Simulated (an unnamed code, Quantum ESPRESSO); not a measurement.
## Equation of state of rock salt VN

How stiff is rock salt VN under hydrostatic load? Each row relaxes cell and atoms at a set pressure. The symmetry of the cell is held, so distortions that would lower it, which this phase may prefer, aren't tested. The phase is followed to these pressures whether or not it stays the stable one.

Calculated with Quantum ESPRESSO 7.5, PBEsol, GBRV 1.5 ultrasoft potentials, cutoff 680 eV, Fermi–Dirac smearing 0.05 eV, k-mesh 18×18×18, no spin polarisation, no spin-orbit coupling.

The series also meant to hold 20 (pressure); those runs didn't finish, missed their thresholds or give no value for this table.

Reference cell, relaxed at zero pressure with PBEsol (Fm-3m): a = 2.8794 Å, b = 2.8794 Å, c = 2.8794 Å, α = 60.00°, β = 60.00°, γ = 60.00°.

```csv
atom,x,y,z
V,0.0000,0.0000,0.0000
N,0.5000,0.5000,0.5000
```

```
V (Å³/atom)    V/V0  P (GPa)  E − E0 (meV/atom)
     8.3231  0.9861    5.001                2.0
     8.2133  0.9731    9.992                7.2
     8.1100  0.9608   15.010               15.4
     7.8363  0.9284   30.010               53.8
```

V0 = 8.4405 Å³ an atom, where the residual pressure P0 is +0.019 GPa. **Question.** Fit the Birch–Murnaghan law and give the pressure and the energy at V = 8.5425 Å³ an atom, a row left out above.

With the Eulerian strain f = ½[(V0/V)^(2/3) − 1] and F = (P − P0)/[3f(1 + 2f)^(5/2)], the third-order law is the line F = B0 + (3/2) B0 (B′ − 4) f.

| f | F (GPa) |
| --- | --- |
| 0.02538 | 348.01 |
| 0.01349 | 346.48 |
| 0.00918 | 346.07 |
| 0.00469 | 345.86 |

A straight line through the 4 rows: the means are 0.01319 for f and 346.61 for F, Σ(Δx)² = 0.000237 and ΣΔxΔy = 0.02557, so the slope is 0.02557/0.000237 = 107.87 and the intercept 346.61 − (107.87)(0.01319) = 345.18.

Hence B0 = 345.2 GPa and B′ = 4 + (107.9)/(1.5 × 345.2) = 4.21. For the withheld volume f = −0.00399, F = 344.75 GPa and P = −4.02 GPa, an extrapolation past the fitted rows. The run itself gives −4.00 GPa, so the estimate misses by 0.02 GPa, more than the largest misfit of the fitted rows (0.01 GPa).

Integrating the same law gives E − E0 = (9/2) B0 V0 f²[1 + (B′ − 4) f] + P0(V0 − V), with 1 GPa Å³ = 6.2415 meV: 1.3 meV an atom. The run itself gives 1.2 meV, so the estimate misses by 0.1 meV; the fitted rows themselves lie up to 0.7 meV off the law.

The same fit over all rows at other levels or in other programs gives B0 = 345 GPa with PBEsol (unnamed code).

Measured volume: 8.824 Å³ an atom (doi:10.3390/min10020150, 293 K), so V0 is −4.3 % off. A stiffness follows the volume as d ln B/d ln V = −B′, which moves B0 by about −17 % when it is taken at the measured volume.

The calculation is for a static lattice, while measurements hold thermal and zero-point motion.

Wall times in the study that this comes from, which may hold more runs than are used here (cell relaxation, PBEsol, VN, 2 atoms, k-mesh 18×18×18), on shared hosts:

| program | cutoff | hardware | runs | wall time |
| --- | --- | --- | --- | --- |
| unnamed code | 600 eV | 4 threads of Arm Neoverse V2 | 8 | 2.8 to 5.5 s each |

[Logs are printed without paths, hosts, clocks, repeated set-up lines and the standing remarks that a program may print on its own settings, such as how far it seeks lower states.]
